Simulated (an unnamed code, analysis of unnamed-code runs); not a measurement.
# Preparing Al2O3 (R-3c) as a host crystal, part 3 of 3

Aim: the runs on the perfect crystal Al2O3 (R-3c) that a defect calculation needs first.

unnamed code; plane-wave PAW DFT, r2SCAN; relaxation of the host's cell and atoms (the session's first sound run).

So far: The starting structure; Host cell relaxation; Primitive cell on a dense mesh; Self-consistent run; Defect free supercell relaxed from its symmetric sites.

### Step 6. Defect free supercell relaxed from displaced atoms

This step: plane-wave PAW DFT, r2SCAN; relaxation of the defect-free supercell from random displacements, a test of the host's stability (unnamed code).

Input file pristine.rattled/input.yaml:

```yaml
crystal:
  lattice:
    - [4.7585446013, 2.7473470398, 8.6643371708]
    - [-4.7585446013, 2.7473470398, 8.6643371708]
    - [0.0, -5.4946939797, 8.6643372025]
  atoms:
    - { symbol: Al, position: [0.4259516752, 0.4259516752, 0.4259516752] }
    - { symbol: Al, position: [0.1759516752, 0.1759516752, 0.1759516752] }
    - { symbol: Al, position: [0.3240483248, 0.3240483248, 0.3240483248] }
    - { symbol: Al, position: [0.0740483248, 0.0740483248, 0.0740483248] }
    - { symbol: O, position: [0.2781742007, 0.4718257993, 0.125] }
    - { symbol: O, position: [0.375, 0.2218257993, 0.0281742007] }
    - { symbol: O, position: [0.125, 0.2781742007, 0.4718257993] }
    - { symbol: O, position: [0.4718257993, 0.125, 0.2781742007] }
    - { symbol: O, position: [0.2218257993, 0.0281742007, 0.375] }
    - { symbol: O, position: [0.0281742007, 0.375, 0.2218257993] }
    - { symbol: Al, position: [0.4259516752, 0.4259516752, 0.9259516752] }
    - { symbol: Al, position: [0.1759516752, 0.1759516752, 0.6759516752] }
    - { symbol: Al, position: [0.3240483248, 0.3240483248, 0.8240483248] }
    - { symbol: Al, position: [0.0740483248, 0.0740483248, 0.5740483248] }
    - { symbol: O, position: [0.2781742007, 0.4718257993, 0.625] }
    - { symbol: O, position: [0.375, 0.2218257993, 0.5281742007] }
    - { symbol: O, position: [0.125, 0.2781742007, 0.9718257993] }
    - { symbol: O, position: [0.4718257993, 0.125, 0.7781742007] }
    - { symbol: O, position: [0.2218257993, 0.0281742007, 0.875] }
    - { symbol: O, position: [0.0281742007, 0.375, 0.7218257993] }
    - { symbol: Al, position: [0.4259516752, 0.9259516752, 0.4259516752] }
    - { symbol: Al, position: [0.1759516752, 0.6759516752, 0.1759516752] }
    - { symbol: Al, position: [0.3240483248, 0.8240483248, 0.3240483248] }
    - { symbol: Al, position: [0.0740483248, 0.5740483248, 0.0740483248] }
    - { symbol: O, position: [0.2781742007, 0.9718257993, 0.125] }
    - { symbol: O, position: [0.375, 0.7218257993, 0.0281742007] }
    - { symbol: O, position: [0.125, 0.7781742007, 0.4718257993] }
    - { symbol: O, position: [0.4718257993, 0.625, 0.2781742007] }
    - { symbol: O, position: [0.2218257993, 0.5281742007, 0.375] }
    - { symbol: O, position: [0.0281742007, 0.875, 0.2218257993] }
    - { symbol: Al, position: [0.4259516752, 0.9259516752, 0.9259516752] }
    - { symbol: Al, position: [0.1759516752, 0.6759516752, 0.6759516752] }
    - { symbol: Al, position: [0.3240483248, 0.8240483248, 0.8240483248] }
    - { symbol: Al, position: [0.0740483248, 0.5740483248, 0.5740483248] }
    - { symbol: O, position: [0.2781742007, 0.9718257993, 0.625] }
    - { symbol: O, position: [0.375, 0.7218257993, 0.5281742007] }
    - { symbol: O, position: [0.125, 0.7781742007, 0.9718257993] }
    - { symbol: O, position: [0.4718257993, 0.625, 0.7781742007] }
    - { symbol: O, position: [0.2218257993, 0.5281742007, 0.875] }
    - { symbol: O, position: [0.0281742007, 0.875, 0.7218257993] }
    - { symbol: Al, position: [0.9259516752, 0.4259516752, 0.4259516752] }
    - { symbol: Al, position: [0.6759516752, 0.1759516752, 0.1759516752] }
    - { symbol: Al, position: [0.8240483248, 0.3240483248, 0.3240483248] }
    - { symbol: Al, position: [0.5740483248, 0.0740483248, 0.0740483248] }
    - { symbol: O, position: [0.7781742007, 0.4718257993, 0.125] }
    - { symbol: O, position: [0.875, 0.2218257993, 0.0281742007] }
    - { symbol: O, position: [0.625, 0.2781742007, 0.4718257993] }
    - { symbol: O, position: [0.9718257993, 0.125, 0.2781742007] }
    - { symbol: O, position: [0.7218257993, 0.0281742007, 0.375] }
    - { symbol: O, position: [0.5281742007, 0.375, 0.2218257993] }
    - { symbol: Al, position: [0.9259516752, 0.4259516752, 0.9259516752] }
    - { symbol: Al, position: [0.6759516752, 0.1759516752, 0.6759516752] }
    - { symbol: Al, position: [0.8240483248, 0.3240483248, 0.8240483248] }
    - { symbol: Al, position: [0.5740483248, 0.0740483248, 0.5740483248] }
    - { symbol: O, position: [0.7781742007, 0.4718257993, 0.625] }
    - { symbol: O, position: [0.875, 0.2218257993, 0.5281742007] }
    - { symbol: O, position: [0.625, 0.2781742007, 0.9718257993] }
    - { symbol: O, position: [0.9718257993, 0.125, 0.7781742007] }
    - { symbol: O, position: [0.7218257993, 0.0281742007, 0.875] }
    - { symbol: O, position: [0.5281742007, 0.375, 0.7218257993] }
    - { symbol: Al, position: [0.9259516752, 0.9259516752, 0.4259516752] }
    - { symbol: Al, position: [0.6759516752, 0.6759516752, 0.1759516752] }
    - { symbol: Al, position: [0.8240483248, 0.8240483248, 0.3240483248] }
    - { symbol: Al, position: [0.5740483248, 0.5740483248, 0.0740483248] }
    - { symbol: O, position: [0.7781742007, 0.9718257993, 0.125] }
    - { symbol: O, position: [0.875, 0.7218257993, 0.0281742007] }
    - { symbol: O, position: [0.625, 0.7781742007, 0.4718257993] }
    - { symbol: O, position: [0.9718257993, 0.625, 0.2781742007] }
    - { symbol: O, position: [0.7218257993, 0.5281742007, 0.375] }
    - { symbol: O, position: [0.5281742007, 0.875, 0.2218257993] }
    - { symbol: Al, position: [0.9259516752, 0.9259516752, 0.9259516752] }
    - { symbol: Al, position: [0.6759516752, 0.6759516752, 0.6759516752] }
    - { symbol: Al, position: [0.8240483248, 0.8240483248, 0.8240483248] }
    - { symbol: Al, position: [0.5740483248, 0.5740483248, 0.5740483248] }
    - { symbol: O, position: [0.7781742007, 0.9718257993, 0.625] }
    - { symbol: O, position: [0.875, 0.7218257993, 0.5281742007] }
    - { symbol: O, position: [0.625, 0.7781742007, 0.9718257993] }
    - { symbol: O, position: [0.9718257993, 0.625, 0.7781742007] }
    - { symbol: O, position: [0.7218257993, 0.5281742007, 0.875] }
    - { symbol: O, position: [0.5281742007, 0.875, 0.7218257993] }
basis:
  ecutwfc: 500
  xc_grid: 2
hamiltonian:
  xc: r2scan
kpoints:
  mp_grid: { grid: [1, 1, 1] }
scf:
  occupations: { method: fermi_dirac, width: 0.01 }
  max_iter: 80
output:
  forces: true
relax:
  f_tol: 0.01
  max_steps: 120
  random_displacement: { amplitude: 0.08, seed: 8902 }
checkpoint:
  write: "../pristine.rattled.run"
  compress: false
  write_wavefunctions: false
  write_every: 100000
```

Command:

```
dft run input.yaml --threads 4 --pin off --max-ram 14131MiB --backend cpu --events-out ev --progress --plain --runs-dir out
```

Numbers of over 12 decimals in the logs are rounded to 6 here.

Log:

```text
[...]
Crystal: 80 atoms, lattice volume = 679.633 Å³
Basis set: ecut = 500 eV, 17281 PW (Γ), exchange–correlation on 150×150×150 points (8 copies of the dense FFT grid, shifted against one another)
Bands: 272, of which v1, the nominal top of the filled ones, is band 192 counted from 1 (191 counted from 0)
Symmetry: 1 space group operations
k-points: 1
[...]
SCF iter   1: F=—  HF=-44715.547418 eV  |F-HF|=—  |Δ(HF+E_count)|=         —  Δρ=8.68e-3  dr2=5.05e-1  dr2_τ=5.19e0  ethr=1.77e-3  ⟨swp⟩=7.0  Hψ=1346  notcnv=0  defer=54
[...]
SCF iter   7: F=-44719.690579 eV  HF=-44719.690579 eV  |F-HF|=2.92e-7  |Δ(HF+E_count)|=   2.48e-6  Δρ=1.01e-5  dr2=6.36e-7  dr2_τ=5.08e-8  ethr=6.51e-10  ⟨swp⟩=4.0  Hψ=761  notcnv=0
SCF 1 converged in 7 iterations: F = -44719.690579 eV  dr2 = 6.36e-7
[...]
relax step   1: F+E_penalty+E_count = -44719.69057859 eV  Δ(F+E_penalty+E_count) = +0.000e0 eV  max|allowed force component| = 3.451e0 eV/Å  Δτ_max = 0.0000 Å  (7 SCF iters, dr2 threshold 2.50e-6 eV, accepted)
[...]
relax step   2: F+E_penalty+E_count = -44722.96274309 eV  Δ(F+E_penalty+E_count) = -3.272e0 eV  max|allowed force component| = 1.513e0 eV/Å  Δτ_max = 0.0776 Å  (6 SCF iters, dr2 threshold 1.00e-4 eV, accepted)
relax step   3: F+E_penalty+E_count = -44724.63095652 eV  Δ(F+E_penalty+E_count) = -1.668e0 eV  max|allowed force component| = 1.369e-2 eV/Å  Δτ_max = 0.0807 Å  (6 SCF iters, dr2 threshold 1.00e-4 eV, accepted)
relax step   4: F+E_penalty+E_count = -44724.63095830 eV  Δ(F+E_penalty+E_count) = -1.783e-6 eV  max|allowed force component| = 1.369e-2 eV/Å  Δτ_max = 0.0000 Å  (4 SCF iters, accepted)
SCF iter   1: F=—  HF=-44724.630864 eV  |F-HF|=—  |Δ(HF+E_count)|=         —  Δρ=1.31e-4  dr2=9.98e-5  dr2_τ=1.18e-3  ethr=4.51e-7  ⟨swp⟩=2.0  Hψ=459  notcnv=0  defer=26
[...]
SCF iter   5: F=-44724.631172 eV  HF=-44724.631172 eV  |F-HF|=4.93e-8  |Δ(HF+E_count)|=   1.56e-7  Δρ=4.47e-6  dr2=9.04e-8  dr2_τ=1.76e-8  ethr=2.60e-11  ⟨swp⟩=4.0  Hψ=754  notcnv=0
SCF 5 converged in 5 iterations: F = -44724.631172 eV  dr2 = 9.04e-8
relax step   5: F+E_penalty+E_count = -44724.63117175 eV  Δ(F+E_penalty+E_count) = -2.135e-4 eV  max|allowed force component| = 4.700e-4 eV/Å  Δτ_max = 0.0015 Å  (5 SCF iters, accepted)
[...]
SCF iter   2: F=-44724.631172 eV  HF=-44724.631172 eV  |F-HF|=8.82e-9  |Δ(HF+E_count)|=   1.20e-8  Δρ=1.72e-6  dr2=1.37e-8  dr2_τ=1.18e-9  ethr=2.36e-11  ⟨swp⟩=4.0  Hψ=659  notcnv=0
SCF 6 converged in 2 iterations: F = -44724.631172 eV  dr2 = 1.37e-8
SCF converged after 2 iterations
Free energy (F): -44724.631172 eV
[...]
Internal energy: -44724.631172 eV  (E = F + TS)
E sigma→0 (E₀):  -44724.631172 eV
Fermi energy:    10.923557 eV
[...]
--- Forces (eV/Å), atoms counted from 1 ---
  atom   1  Al    -0.00006257     0.00007709     0.00001082
  atom   2  Al     0.00013686    -0.00002776     0.00016219
  atom   3  Al    -0.00015746    -0.00024323    -0.00006882
  atom   4  Al     0.00003038    -0.00011125    -0.00000727
  atom   5  O      0.00003353     0.00001923    -0.00016761
  atom   6  O      0.00002505     0.00004196    -0.00002035
  atom   7  O      0.00019126     0.00006193    -0.00003588
  atom   8  O      0.00006240     0.00016180    -0.00007036
  atom   9  O     -0.00000116     0.00004404    -0.00016672
  atom  10  O      0.00026268    -0.00013899    -0.00017472
  atom  11  Al     0.00007613     0.00007311     0.00003197
  atom  12  Al    -0.00010244     0.00006870     0.00011677
  atom  13  Al    -0.00006188     0.00009557     0.00009075
  atom  14  Al    -0.00004791     0.00015123    -0.00006966
  atom  15  O      0.00017957    -0.00004188    -0.00016480
  atom  16  O      0.00012144     0.00007892    -0.00001655
  atom  17  O      0.00010512    -0.00003991    -0.00013865
  atom  18  O     -0.00016234     0.00001129    -0.00002065
  atom  19  O      0.00000976    -0.00014752     0.00012687
  atom  20  O     -0.00005550    -0.00013260     0.00013256
  atom  21  Al    -0.00005533    -0.00014288     0.00013995
  atom  22  Al     0.00013997    -0.00009247     0.00001117
  atom  23  Al    -0.00009340    -0.00023026     0.00024031
  atom  24  Al     0.00001786    -0.00009061    -0.00006268
  atom  25  O      0.00002579    -0.00022893    -0.00004570
  atom  26  O     -0.00002570    -0.00001675     0.00005629
  atom  27  O     -0.00028747     0.00002428    -0.00009320
  atom  28  O      0.00008848    -0.00005272    -0.00016634
  atom  29  O     -0.00024213     0.00008926    -0.00000457
  atom  30  O      0.00004716    -0.00001499    -0.00002870
  atom  31  Al    -0.00019691    -0.00006670     0.00003000
  atom  32  Al    -0.00009405    -0.00008129     0.00018956
  atom  33  Al     0.00016669     0.00005997    -0.00018695
  atom  34  Al     0.00010504    -0.00004225    -0.00001717
  atom  35  O      0.00011913     0.00001440     0.00020900
  atom  36  O     -0.00015061    -0.00010971     0.00002780
  atom  37  O      0.00010638     0.00013023     0.00009473
  atom  38  O     -0.00010893    -0.00000938    -0.00008979
  atom  39  O     -0.00001456    -0.00010477    -0.00001019
  atom  40  O      0.00005249     0.00008113     0.00011260
[...]
atom  69  O     -0.00000221     0.00005491    -0.00005133
  atom  70  O      0.00005973    -0.00002098     0.00006844
  atom  71  Al     0.00004385     0.00013053    -0.00002148
  atom  72  Al     0.00015525    -0.00005497     0.00003477
  atom  73  Al    -0.00008274    -0.00009814     0.00015960
  atom  74  Al    -0.00003031    -0.00013453    -0.00009225
  atom  75  O      0.00021801    -0.00017967    -0.00017556
  atom  76  O     -0.00000622    -0.00010680    -0.00016081
  atom  77  O      0.00002042    -0.00000933     0.00002478
  atom  78  O     -0.00023162     0.00000919    -0.00001132
  atom  79  O      0.00000010    -0.00016598    -0.00007436
  atom  80  O     -0.00012284     0.00002648    -0.00002410
  max |Σ_I F_I| component: 1.82e-3 eV/Å
--- Relaxed structure (5 steps of the walk, 5 accepted, 0 SCFs on fresh bases) ---
  F+E_penalty+E_count = -44724.63117175 eV   max|allowed force component| = 4.700e-4 eV/Å
  atoms:
    - { symbol: Al, position: [0.426114, 0.425312, 0.426750] }
    - { symbol: Al, position: [0.176113, 0.175317, 0.176752] }
    - { symbol: Al, position: [0.324180, 0.323375, 0.324813] }
    - { symbol: Al, position: [0.074183, 0.073379, 0.074811] }
    - { symbol: O, position: [0.278451, 0.471041, 0.125784] }
    - { symbol: O, position: [0.375145, 0.221042, 0.029090] }
    - { symbol: O, position: [0.125145, 0.277650, 0.472479] }
    - { symbol: O, position: [0.471840, 0.124343, 0.279091] }
    - { symbol: O, position: [0.221842, 0.027650, 0.375783] }
    - { symbol: O, position: [0.028451, 0.374349, 0.222478] }
    - { symbol: Al, position: [0.426114, 0.425313, 0.926751] }
    - { symbol: Al, position: [0.176116, 0.175312, 0.676750] }
    - { symbol: Al, position: [0.324179, 0.323375, 0.824815] }
    - { symbol: Al, position: [0.074178, 0.073376, 0.574818] }
    - { symbol: O, position: [0.278453, 0.471040, 0.625783] }
    - { symbol: O, position: [0.375147, 0.221039, 0.529090] }
    - { symbol: O, position: [0.125146, 0.277651, 0.972477] }
    - { symbol: O, position: [0.471844, 0.124343, 0.779088] }
    - { symbol: O, position: [0.221844, 0.027650, 0.875780] }
    - { symbol: O, position: [0.028454, 0.374344, 0.722476] }
    - { symbol: Al, position: [0.426113, 0.925311, 0.426749] }
    - { symbol: Al, position: [0.176114, 0.675314, 0.176753] }
    - { symbol: Al, position: [0.324179, 0.823377, 0.324809] }
    - { symbol: Al, position: [0.074180, 0.573380, 0.074814] }
    - { symbol: O, position: [0.278453, 0.971042, 0.125778] }
    - { symbol: O, position: [0.375147, 0.721040, 0.029088] }
    - { symbol: O, position: [0.125149, 0.777648, 0.472476] }
    - { symbol: O, position: [0.471842, 0.624345, 0.279086] }
    - { symbol: O, position: [0.221844, 0.527648, 0.375784] }
    - { symbol: O, position: [0.028453, 0.874347, 0.222477] }
    - { symbol: Al, position: [0.426118, 0.925311, 0.926747] }
    - { symbol: Al, position: [0.176119, 0.675312, 0.676749] }
    - { symbol: Al, position: [0.324176, 0.823377, 0.824816] }
    - { symbol: Al, position: [0.074179, 0.573378, 0.574815] }
    - { symbol: O, position: [0.278449, 0.971037, 0.625784] }
    - { symbol: O, position: [0.375151, 0.721039, 0.529086] }
    - { symbol: O, position: [0.125143, 0.777650, 0.972480] }
    - { symbol: O, position: [0.471842, 0.624345, 0.779089] }
    - { symbol: O, position: [0.221844, 0.527651, 0.875782] }
    - { symbol: O, position: [0.028452, 0.874343, 0.722478] }
    - { symbol: Al, position: [0.926113, 0.425313, 0.426750] }
    - { symbol: Al, position: [0.676118, 0.175311, 0.176753] }
    - { symbol: Al, position: [0.824176, 0.323379, 0.324814] }
    - { symbol: Al, position: [0.574176, 0.073379, 0.074816] }
    - { symbol: O, position: [0.778451, 0.471037, 0.125783] }
    - { symbol: O, position: [0.875149, 0.221039, 0.029087] }
    - { symbol: O, position: [0.625145, 0.277651, 0.472477] }
    - { symbol: O, position: [0.971843, 0.124348, 0.279086] }
    - { symbol: O, position: [0.721843, 0.027651, 0.375782] }
    - { symbol: O, position: [0.528452, 0.374344, 0.222477] }
    - { symbol: Al, position: [0.926114, 0.425311, 0.926749] }
    - { symbol: Al, position: [0.676115, 0.175314, 0.676753] }
    - { symbol: Al, position: [0.824179, 0.323375, 0.824814] }
    - { symbol: Al, position: [0.574181, 0.073378, 0.574814] }
    - { symbol: O, position: [0.778451, 0.471040, 0.625783] }
    - { symbol: O, position: [0.875146, 0.221042, 0.529088] }
    - { symbol: O, position: [0.625147, 0.277647, 0.972480] }
    - { symbol: O, position: [0.971841, 0.124342, 0.779089] }
    - { symbol: O, position: [0.721842, 0.027649, 0.875784] }
    - { symbol: O, position: [0.528454, 0.374345, 0.722480] }
    - { symbol: Al, position: [0.926116, 0.925316, 0.426745] }
    - { symbol: Al, position: [0.676114, 0.675314, 0.176748] }
    - { symbol: Al, position: [0.824177, 0.823377, 0.324816] }
    - { symbol: Al, position: [0.574180, 0.573377, 0.074814] }
    - { symbol: O, position: [0.778449, 0.971038, 0.125786] }
    - { symbol: O, position: [0.875147, 0.721039, 0.029089] }
    - { symbol: O, position: [0.625146, 0.777650, 0.472478] }
    - { symbol: O, position: [0.971841, 0.624346, 0.279089] }
    - { symbol: O, position: [0.721841, 0.527651, 0.375782] }
    - { symbol: O, position: [0.528451, 0.874346, 0.222476] }
    - { symbol: Al, position: [0.926110, 0.925311, 0.926753] }
    - { symbol: Al, position: [0.676116, 0.675315, 0.676751] }
    - { symbol: Al, position: [0.824181, 0.823374, 0.824811] }
    - { symbol: Al, position: [0.574181, 0.573378, 0.574815] }
    - { symbol: O, position: [0.778453, 0.971043, 0.625779] }
    - { symbol: O, position: [0.875148, 0.721043, 0.529088] }
    - { symbol: O, position: [0.625148, 0.777648, 0.972475] }
    - { symbol: O, position: [0.971844, 0.624342, 0.779087] }
    - { symbol: O, position: [0.721845, 0.527650, 0.875781] }
    - { symbol: O, position: [0.528454, 0.874345, 0.722478] }
```

Elapsed: 40 s, on 4 threads of Arm Neoverse V1, shared host; peak memory 1.2 GiB.

Step by step:

```csv
step,energy less that of the first step (eV),largest force component (eV/Å)
1,0.0000,3.4505
2,-3.2722,1.5128
3,-4.9404,0.0137
4,-4.9404,0.0137
5,-4.9406,0.0005
```

The relaxation ends 62 meV an atom lower than the displaced start, with a largest force component of 4.7e-4 eV/Å.

### Step 7. What came out

| Quantity | Value |
| --- | --- |
| primitive cell vectors, lengths | 5.130, 5.130, 5.130 Å |
| supercell relaxed in its symmetry less the displaced and relaxed one | 0.000 eV |
| energy an atom at the zone centre alone less that on the dense mesh | 0.005 eV |

What this shows: Step 2: The cell shrank by 0.8 % in volume. Step 6: The energy fell by 4.941 eV from the randomly displaced start; the atoms end within 0.005 Å of the sites as typed, once the mean shift is taken out. The displaced cell ends within 0.01 eV of the symmetric one relaxed in its symmetry, so no lower structure shows in this supercell. All at zero temperature.

[Logs are printed without paths, hosts, clocks, repeated set-up lines and the standing remarks that a program may print on its own settings, such as how far it seeks lower states.]

[Hosts, paths, dates, database ids (printed as entryN), source tags and the programs' standing remarks are cut or masked in the printed files.]

[Runs of the host that timed out are not shown.]

[For some hosts the program warned that the k-mesh of the response run may be too coarse for force constants and the static dielectric constant; such warnings are not always shown.]
